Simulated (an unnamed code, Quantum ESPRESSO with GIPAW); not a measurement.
# NaOH: recovering the 23Na shift from two magnetic fields

The line of one Na site of NaOH (atom 1; NaO5; site symmetry m) is simulated from calculated parameters (GIPAW shift with PBEsol, against aqueous Na+; field gradient by the unnamed code). Under fast MAS the central transition of 23Na (spin 3/2, |γ|/2π = 11.2688 MHz/T) has its centre of gravity at -11.53 ppm at 9.4 T and at 14.12 ppm at 20 T. The cell is the P2_1/m form of a database entry, atoms relaxed, static and at 0 K.

**Task.** Recover the isotropic shift and the quadrupolar product P_Q. What does that say of C_Q?

1. The centre of gravity is δ_cg = δ_iso − (3/40) F (P_Q/ν0)² × 10⁶, with F = [I(I+1) − 3/4]/[I²(2I−1)²] = 0.3333: a straight line in 1/ν0².

2. ν0 = 105.93 and 225.38 MHz, so 1/ν0² = 8.9122e-05 and 1.9687e-05 MHz⁻².

3. The slope is (-11.53 − 14.12) / (8.9122e-05 − 1.9687e-05) = -3.6941e+05 ppm MHz², and the intercept δ_iso = 14.12 − slope × 1.9687e-05 = 21.4 ppm.

4. P_Q = √(−slope / [(3/40) F × 10⁶]) = 3.84 MHz.

5. P_Q = |C_Q|√(1 + η²/3), so |C_Q| lies between 3.33 (η = 1) and 3.84 MHz (η = 0); the shape of the line settles η. The calculation has |C_Q| = 3.83 MHz, η_Q = 0.16 and δ_iso = 21.4 ppm. Reading the 9.4 T position as the shift would be off by -32.9 ppm.

Measured cost of this study's runs, whether or not they are used above (NaHO, 6 atoms, k-mesh 5×5×3), on shared hosts:

| program | run | level | cutoff | hardware | wall time |
| --- | --- | --- | --- | --- | --- |
| unnamed code | SCF and fields at the nuclei | PBEsol | 420 eV | 2 threads of Arm Neoverse V2 | 1.3 s |

Each time is that of one step. Some steps read the files of earlier runs, which need not all be listed here.

[Hosts, paths, dates, database ids (printed as entryN), source tags and the programs' standing remarks are cut or masked in the printed files.]

[This study's Quantum ESPRESSO runs used a patched development version (8.0dev).]
